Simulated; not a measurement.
# Quasi-harmonic thermodynamics of CaS (Oldhamite, Fm-3m)

Aim: the lattice, expansion, heat capacity and bulk modulus of CaS (Oldhamite) as it warms.

Measurements to reproduce:
- heat capacity C_P per formula unit 47.4 J/mol/K near room temperature (given in “High-Throughput Prediction of Finite-Temperature Properties using the Quasi-Harmonic Approximation”, 2016, arXiv:1603.06924)

Main program and level: unnamed code; DFT LDA, scalar-relativistic, plane waves, PAW, in the first sound run; inputs show where later runs differ.

The database entry behind the starting cell differs from later determinations by our own check (0.1 to 0.3 % short, probably kX units), so it need not match the best structure at ambient conditions.

## Step 1: Set-up

It takes space group Fm-3m (No. 225, cubic). Conventional cell: a = 5.686 Å, b = 5.686 Å, c = 5.686 Å, α = 90.00°, β = 90.00°, γ = 90.00°. Nearest to Ca lie 6 S at 2.84 Å. Nearest to S lie 6 Ca at 2.84 Å. Farther neighbours and most contacts between anions are not listed.

## Step 2: Probe on a coarse mesh

Before spending time, one coarse run tells the gap and the pressure of the starting cell.

input.yaml

```yaml
crystal:
  lattice:
    - [0.0, 2.843, 2.843]
    - [2.843, 0.0, 2.843]
    - [2.843, 2.843, 0.0]
  atoms:
    - { symbol: Ca, position: [0.0, 0.0, 0.0] }
    - { symbol: S, position: [0.5, 0.5, 0.5] }
kpoints:
  mp_grid: { grid: [6, 6, 6] }
hamiltonian:
  xc: lda
scf:
  occupations: { method: gaussian, width: 0.1 }
output:
  forces: true
  stress: true
  eigenvalues: true
```

Started as:

```
dft run input.yaml --threads 4 --pin off --max-ram 8192MiB --backend cpu --events-out ev --progress --plain --runs-dir out
```

Numbers of over 12 decimals in the logs are rounded to 6 here.

Log:

```text
Engine: dft, aarch64-unknown-linux-gnu
Pseudopotentials: kind: paw
Pseudopotential: Ca, paw, valence charge 10, recommended cutoff 420 eV (normal), Ca.paw
Pseudopotential: S, paw, valence charge 6, recommended cutoff 420 eV (normal), S.paw
Functional definition: SPW92
  exchange = slater_x
  correlation = pw_c
Crystal: 2 atoms, lattice volume = 45.958 Å³
Basis set: ecut = 420 eV, 893 PW (Γ)
Bands: 12, of which v1, the nominal top of the filled ones, is band 8 counted from 1 (7 counted from 0)
Symmetry: 48 space group operations
Space group: Fm-3m (ITA 225), of the structure as read, at distance tolerance 3.6e-5 Å
k-points: 16 of 216
Non-local potential: Ca, projectors of the file, l = 0: 3, l = 1: 2, l = 2: 2
Non-local potential: S, projectors of the file, l = 0: 2, l = 1: 2, l = 2: 2
PAW form: soft (Blöchl's): semilocal exchange-correlation on the pseudo side does not see the compensation charge
PAW frozen core: Ca, regenerated for the run's functional, and the local potential with it (the file was generated under x = pbe(κ = 0.804, μ = 0.219515), c = pbe(β = 0.066725))
PAW frozen core: S, regenerated for the run's functional, and the local potential with it (the file was generated under x = pbe(κ = 0.804, μ = 0.219515), c = pbe(β = 0.066725))
PAW one-centre angular grid: Ca, 110 points (default); XC on 64 Gauss nodes
PAW one-centre angular grid: S, 110 points (default); XC on 64 Gauss nodes
Initial density: superposition of atomic densities (neutral atoms: chi_scale 0, normalization atom), corrected by the library's trained network
Initial wavefunctions: pseudopotential atomic-orbital guess
Functional: x = slater, c = lda
SCF iter   1: F=—  HF=-2646.667740 eV  |F-HF|=—  |Δ(HF+E_count)|=         —  Δρ=5.77e-3  dr2=1.58e-2  ethr=1.77e-3  ⟨swp⟩=6.6  Hψ=1287  notcnv=0
preconditioner: auto → none  [insulator: Δε(μ)=2.050 eV  Ē_g=16.076 eV  σ=0.100 eV  W_gap=1.00  n_scr=14 (ndim 8)  ℏωp=20.5 eV  f_vac=0.000  D(μ)=0.00/eV (n_scr^D=0)  ε∞_Penn≈2.6]
SCF iter   2: F=—  HF=-2646.663451 eV  |F-HF|=—  |Δ(HF+E_count)|=   4.29e-3  Δρ=2.64e-3  dr2=1.53e-3  ethr=9.88e-5  ⟨swp⟩=2.1  Hψ=365  notcnv=0
SCF iter   3: F=—  HF=-2646.663100 eV  |F-HF|=—  |Δ(HF+E_count)|=   3.51e-4  Δρ=1.02e-3  dr2=3.29e-4  ethr=9.54e-6  ⟨swp⟩=2.8  Hψ=291  notcnv=0
SCF iter   4: F=—  HF=-2646.663025 eV  |F-HF|=—  |Δ(HF+E_count)|=   7.49e-5  Δρ=1.40e-4  dr2=6.18e-6  ethr=2.06e-6  ⟨swp⟩=1.9  Hψ=233  notcnv=0
SCF iter   5: F=—  HF=-2646.663025 eV  |F-HF|=—  |Δ(HF+E_count)|=   4.22e-7  Δρ=1.74e-5  dr2=4.43e-8  ethr=3.86e-8  ⟨swp⟩=2.0  Hψ=253  notcnv=0
SCF iter   6: F=-2646.663025 eV  HF=-2646.663025 eV  |F-HF|=1.04e-9  |Δ(HF+E_count)|=   9.61e-9  Δρ=2.20e-6  dr2=1.50e-9  ethr=2.77e-10  ⟨swp⟩=2.0  Hψ=651  notcnv=0
SCF 1 converged in 6 iterations: F = -2646.663025 eV  dr2 = 1.50e-9
  greatest PAW one-centre occupation: 0.996 electrons in one spin orbital (limit 2), on the Ca atom at site 0 (counted from 0), in its partial waves of l = 0
SCF converged after 6 iterations
Free energy (F): -2646.663025 eV
Harris-Foulkes:  -2646.663025 eV  (|F-HF|=1.04e-9)
Internal energy: -2646.663025 eV  (E = F + TS)
E sigma→0 (E₀):  -2646.663025 eV
Fermi energy:    6.859407 eV
--- Per-component energies (eV) ---
  E_band       = -136.125388
  E_kinetic    = 385.766369
  E_local      = -824.803297  (includes V_loc(G=0)·N_el)
  E_nonlocal   = 96.031413
  E_hartree    = 268.863204
  E_xc         = -232.785393
  E_vxc        = -259.455882  (∫ρ·V_xc dr)
  E_paw        = -1385.037590  (= ΣΔE_a)
  E_vpaw       = -71.389770  (= ΣTr[D̂ρ^β])
  E_aug_tail   = -0.000003  (compensation charges beyond the density's cutoff)
  E_ewald      = -955.134092
  E_core_change = 0.436363  (= ΣΔE_core)
  E_smearing   = -0.000000  (= −TS)
  E_closure    = -0.000000  (closes the sum)
  Σ components = -2646.663025   (vs F -2646.663025, Δ=0.00e0)
--- Forces (eV/Å), atoms counted from 1 ---
  atom   1  Ca    -0.00000000     0.00000000     0.00000000
  atom   2  S      0.00000000    -0.00000000    -0.00000000
  max |Σ_I F_I| component: 3.62e-30 eV/Å
--- Stress (GPa, compression-positive) ---
       -3.832144      -0.000000      -0.000000
        0.000000      -3.832144      -0.000000
       -0.000000       0.000000      -3.832144
  P = ⅓ Tr σ = -3.8321 GPa (-38.321 kbar)
--- Band table (eV; the first three rows and the last of 16) ---
  k-point 0: bands = [... 4 lower, -5.5294, 5.7897, 5.7897, 5.7897, 9.6921, 9.7542, 9.7542, 9.7542]
  k-point 1: bands = [... 4 lower, -5.3369, 4.6985, 5.4053, 5.4053, 9.7567, 10.1493, 10.1493, 10.9679]
  k-point 2: bands = [... 4 lower, -4.9185, 3.2158, 4.8267, 4.8267, 10.1245, 11.0899, 11.0899, 12.2894]
  k-point 15: bands = [... 4 lower, -4.7958, 3.6771, 4.3404, 4.3621, 9.2741, 11.5226, 11.5294, 12.1792]
```

Elapsed: 0.48 s, on 4 threads of Arm Neoverse N1, shared host; peak memory 0.26 GiB.

Numbers from this step:

* pressure: -3.832 GPa
* gap on the k-mesh: 2.139 eV
* volume per atom: 22.98 Å³

The start is under -3.8 GPa at this level and looks like an insulator or semiconductor on this mesh.

## Step 3: Finding the static equilibrium

The vibrations must be taken about the equilibrium of this functional, not about the starting cell, so the structure is relaxed.

input.yaml, the sections that differ from step 2:

```yaml
kpoints:
  mp_grid: { grid: [8, 8, 8] }
scf:
  occupations: { method: gaussian, width: 0.02 }
relax:
  adjacent_minimum: "off"
  f_tol: 0.005
  max_steps: 80
  cell: { stress_tol: 0.05 }
# crystal, hamiltonian, output: as in step 2
```

Log:

```text
[...]
Crystal: 2 atoms, lattice volume = 45.958 Å³
Basis set: ecut = 420 eV, 893 PW (Γ)
Bands: 12, of which v1, the nominal top of the filled ones, is band 8 counted from 1 (7 counted from 0)
Symmetry: 48 space group operations
[...]
k-points: 29 of 512
[...]
SCF iter   1: F=—  HF=-2646.668593 eV  |F-HF|=—  |Δ(HF+E_count)|=         —  Δρ=5.78e-3  dr2=1.58e-2  ethr=1.77e-3  ⟨swp⟩=7.4  Hψ=2483  notcnv=0
[...]
SCF iter   6: F=-2646.663669 eV  HF=-2646.663669 eV  |F-HF|=1.59e-9  |Δ(HF+E_count)|=   1.08e-8  Δρ=2.59e-6  dr2=2.30e-9  ethr=3.24e-10  ⟨swp⟩=2.0  Hψ=1189  notcnv=0
SCF 1 converged in 6 iterations: F = -2646.663669 eV  dr2 = 2.30e-9
[...]
relax step   1: F+E_penalty+E_count = -2646.66366882 eV  Δ(F+E_penalty+E_count) = +0.000e0 eV  max|allowed force component| = 2.843e-30 eV/Å  Δτ_max = 0.0000 Å  P = -3.841 GPa  Ω = 45.958 Å³  (6 SCF iters, dr2 threshold 1.00e-7 eV, accepted)
Crystal: 2 atoms, lattice volume = 41.470 Å³
Basis set: ecut = 420 eV, 869 PW (Γ)
[...]
iter 1 solved again at ethr=5.21e-5 eV; its pass at ethr=3.10e-3 eV (dr2=8.34e-3 eV) is discarded
[...]
SCF iter   5: F=-2646.687251 eV  HF=-2646.687251 eV  |F-HF|=1.68e-8  |Δ(HF+E_count)|=   2.25e-7  Δρ=2.93e-5  dr2=1.04e-7  ethr=1.25e-9  ⟨swp⟩=3.2  Hψ=1422  notcnv=0
SCF 2 converged in 5 iterations: F = -2646.687251 eV  dr2 = 1.04e-7
relax step   2: F+E_penalty+E_count = -2646.68725081 eV  Δ(F+E_penalty+E_count) = -2.358e-2 eV  max|allowed force component| = 2.457e-30 eV/Å  Δτ_max = 0.0000 Å  P = +2.758 GPa  Ω = 41.470 Å³  energy of the carried Pulay correction = +1.836e-4 eV  (5 SCF iters, dr2 threshold 2.00e-7 eV, accepted)
Crystal: 2 atoms, lattice volume = 43.234 Å³
[...]
SCF iter   5: F=-2646.700315 eV  HF=-2646.700315 eV  |F-HF|=2.86e-9  |Δ(HF+E_count)|=   5.23e-8  Δρ=1.28e-5  dr2=2.19e-8  ethr=1.25e-9  ⟨swp⟩=5.0  Hψ=1686  notcnv=0
SCF 3 converged in 5 iterations: F = -2646.700315 eV  dr2 = 2.19e-8
relax step   3: F+E_penalty+E_count = -2646.70031476 eV  Δ(F+E_penalty+E_count) = -1.306e-2 eV  max|allowed force component| = 1.749e-29 eV/Å  Δτ_max = 0.0000 Å  P = -0.265 GPa  Ω = 43.234 Å³  energy of the carried Pulay correction = +1.092e-4 eV  (5 SCF iters, dr2 threshold 2.00e-7 eV, accepted)
[...]
relax step   4: F+E_penalty+E_count = -2646.70046218 eV  Δ(F+E_penalty+E_count) = -1.474e-4 eV  max|allowed force component| = 2.751e-30 eV/Å  Δτ_max = 0.0000 Å  P = -0.015 GPa  Ω = 43.074 Å³  energy of the carried Pulay correction = +1.158e-4 eV  (4 SCF iters, dr2 threshold 1.75e-7 eV, accepted)
[...]
SCF iter   1: F=—  HF=-2646.700363 eV  |F-HF|=—  |Δ(HF+E_count)|=         —  Δρ=3.52e-5  dr2=9.69e-8  ethr=8.64e-7  ⟨swp⟩=2.5  Hψ=3330  notcnv=0
eigensolver tolerance schedule: the retry pair's looser diagonalisation over-reported the residual by 1425.16 of it (diagonalisation noise at 0.66 of the residual, at the tolerance the schedule requests for it); recorded, not acted on — ethr = c·dr2/N_el stays at c = 1.0e-1
[...]
SCF iter   2: F=—  HF=-2646.700361 eV  |F-HF|=—  |Δ(HF+E_count)|=   1.88e-6  Δρ=1.91e-5  dr2=4.78e-8  ethr=6.05e-10  ⟨swp⟩=2.5  Hψ=602  notcnv=0
[...]
SCF iter   6: F=-2646.700361 eV  HF=-2646.700361 eV  |F-HF|=1.82e-12  |Δ(HF+E_count)|=  2.73e-12  Δρ=5.95e-8  dr2=1.60e-12  ethr=1.00e-12  ⟨swp⟩=5.6  Hψ=1303  notcnv=0
SCF 5 converged in 6 iterations: F = -2646.700361 eV  dr2 = 1.60e-12
relax step   5: F+E_penalty+E_count = -2646.70036133 eV  Δ(F+E_penalty+E_count) = +1.009e-4 eV  max|allowed force component| = 1.791e-30 eV/Å  Δτ_max = 0.0000 Å  P = -0.016 GPa  Ω = 43.074 Å³  stress off target by 1.61e-2 GPa  SCF on the basis re-selected at this cell (its energy is not comparable with the rows above)  (6 SCF iters)
basis re-selected at this cell: Δ(F+E_penalty+E_count) = +1.009e-4 eV, ΔP = -0.001 GPa vs the last step (what re-selecting the basis moved, of the pressure what is left beyond the Pulay correction that the steps carried, after the strain that the cell walked since its last selection, with what the two solves' SCF thresholds leave and, on support functions, any second-order correction that the steps lacked; it is no m [...]
SCF converged after 6 iterations
Free energy (F): -2646.700361 eV
[...]
Internal energy: -2646.700361 eV  (E = F + TS)
E sigma→0 (E₀):  -2646.700361 eV
Fermi energy:    7.477211 eV
[...]
--- Stress (GPa, compression-positive) ---
       -0.016114      -0.000000      -0.000000
       -0.000000      -0.016114       0.000000
       -0.000000      -0.000000      -0.016114
  P = ⅓ Tr σ = -0.0161 GPa (-0.161 kbar)
--- Band table (eV; the first three rows and the last of 29) ---
  k-point 0: bands = [... 4 lower, -5.0526, 6.4900, 6.4900, 6.4900, 10.4278, 10.4278, 10.4278, 10.8151]
  k-point 1: bands = [... 4 lower, -4.9213, 5.7553, 6.2195, 6.2195, 10.4700, 10.6813, 10.6813, 11.5943]
  k-point 2: bands = [... 4 lower, -4.5872, 4.4725, 5.7037, 5.7037, 10.6189, 11.3209, 11.3209, 12.7388]
  k-point 28: bands = [... 4 lower, -4.1821, 4.5347, 4.5347, 4.7503, 11.1982, 11.1982, 12.5111, 13.0642]
--- Relaxed structure (4 steps of the walk, 4 accepted, 1 SCFs on fresh bases) ---
  F+E_penalty+E_count = -2646.70036133 eV   max|allowed force component| = 1.791e-30 eV/Å   (the final SCF, on the basis selected at the relaxed cell)
  cell:  # Å, volume = 43.0738 Å³
    - [0, 2.782239, 2.782239]
    - [2.782239, 0, 2.782239]
    - [2.782239, 2.782239, 0]
  atoms:
    - { symbol: Ca, position: [0, 0, 0] }
    - { symbol: S, position: [0.5, 0.5, 0.5] }
```

Elapsed: 2.8 s, on 4 threads; peak memory 0.3 GiB; 9.1 s of CPU time.

Relaxation path:

| step | energy less that of the first step (eV) | largest force component (eV/Å) | pressure (GPa) | volume (Å³) |
| --- | --- | --- | --- | --- |
| 1 | 0.0000 | 0.0000 | -3.84 | 45.96 |
| 2 | -0.0236 | 0.0000 | 2.76 | 41.47 |
| 3 | -0.0366 | 0.0000 | -0.26 | 43.23 |
| 4 | -0.0368 | 0.0000 | -0.02 | 43.07 |
| 5* | -0.0367 | 0.0000 | -0.02 | 43.07 |

Relaxation steps marked * repeat the geometry before them on a plane-wave basis chosen anew for their cell, so energy and pressure can jump there.

Forces are held to the 48 operations that the run works with; a distortion that breaks them can't arise in this run.

| conventional cell, symmetrised | before | after | change |
| --- | --- | --- | --- |
| a (Å) | 5.686 | 5.564 | -2.1 % |
| b (Å) | 5.686 | 5.564 | -2.1 % |
| c (Å) | 5.686 | 5.564 | -2.1 % |
| volume (Å³/atom) | 22.98 | 21.54 | -6.3 % |

Final coordinates:

```xyz
2
Lattice="0.0000 2.7822 2.7822 2.7822 0.0000 2.7822 2.7822 2.7822 0.0000" Properties=species:S:1:pos:R:3 pbc="T T T"
Ca    0.0000    0.0000    0.0000
S     2.7822    2.7822    2.7822
```

Numbers from this step:

| Property | Result |
| --- | --- |
| pressure | -0.01611 GPa |
| gap on the k-mesh | 1.974 eV |
| volume per atom | 21.54 Å³ |

The relaxation ends with a pressure of -0.02 GPa.

## Step 4: Relaxing to small residual forces and stress

The thresholds are tightened for a last relaxation ahead of the phonons, and where mesh or smearing change with them the cell follows.

input.yaml, the sections that differ from step 3:

```yaml
crystal:
  lattice:
    - [0.0, 2.7822386682, 2.7822386682]
    - [2.7822386682, 0.0, 2.7822386682]
    - [2.7822386682, 2.7822386682, 0.0]
  atoms:
    - { symbol: Ca, position: [0.0, 0.0, 0.0] }
    - { symbol: S, position: [0.5, 0.5, 0.5] }
scf:
  occupations: { method: fixed }
relax:
  adjacent_minimum: "off"
  f_tol: 0.001
  max_steps: 60
  cell: { stress_tol: 0.01 }
# kpoints, hamiltonian, output: as in step 3
```

Log:

```text
[...]
Crystal: 2 atoms, lattice volume = 43.074 Å³
Basis set: ecut = 420 eV, 869 PW (Γ)
Bands: 12, of which v1, the nominal top of the filled ones, is band 8 counted from 1 (7 counted from 0)
Symmetry: 48 space group operations
[...]
k-points: 29 of 512
[...]
k-point 28: bands = [... 4 lower, -4.1785, 4.5383, 4.5383, 4.7537, 11.2028, 11.2028, 12.5165, 13.0701]
--- Relaxed structure (2 steps of the walk, 2 accepted, 1 SCFs on fresh bases) ---
[...]
cell:  # Å, volume = 43.0573 Å³
    - [0, 2.781884, 2.781884]
    - [2.781884, 0, 2.781884]
    - [2.781884, 2.781884, 0]
  atoms:
    - { symbol: Ca, position: [0, 0, 0] }
    - { symbol: S, position: [0.500000, 0.500000, 0.500000] }
[key lines of the parts left out:]
SCF converged after 7 iterations
Free energy (F): -2646.700362 eV
Fermi energy:    6.494333 eV
P = ⅓ Tr σ = 0.0097 GPa (0.097 kbar)
```

It took 1.7 s on 4 threads; peak memory 0.29 GiB.

Little changed from the start: no atom moved by 0.005 Å and no cell edge by 0.1 %.

This step gave:

| Property | Result |
| --- | --- |
| pressure | 0.009720 GPa |
| gap on the k-mesh | 1.973 eV |
| volume per atom | 21.53 Å³ |

The residual pressure is 0.0097 GPa, small enough for phonons.

(Part 1 of 4 ends here.)

[Logs are printed without paths, hosts, clocks, repeated set-up lines and the standing remarks that a program may print on its own settings, such as how far it seeks lower states.]

[Hosts, paths, dates, database ids (printed as entryN), source tags and the programs' standing remarks are cut or masked in the printed files.]

[A step with changed settings may run another functional than the one named; its input shows which.]
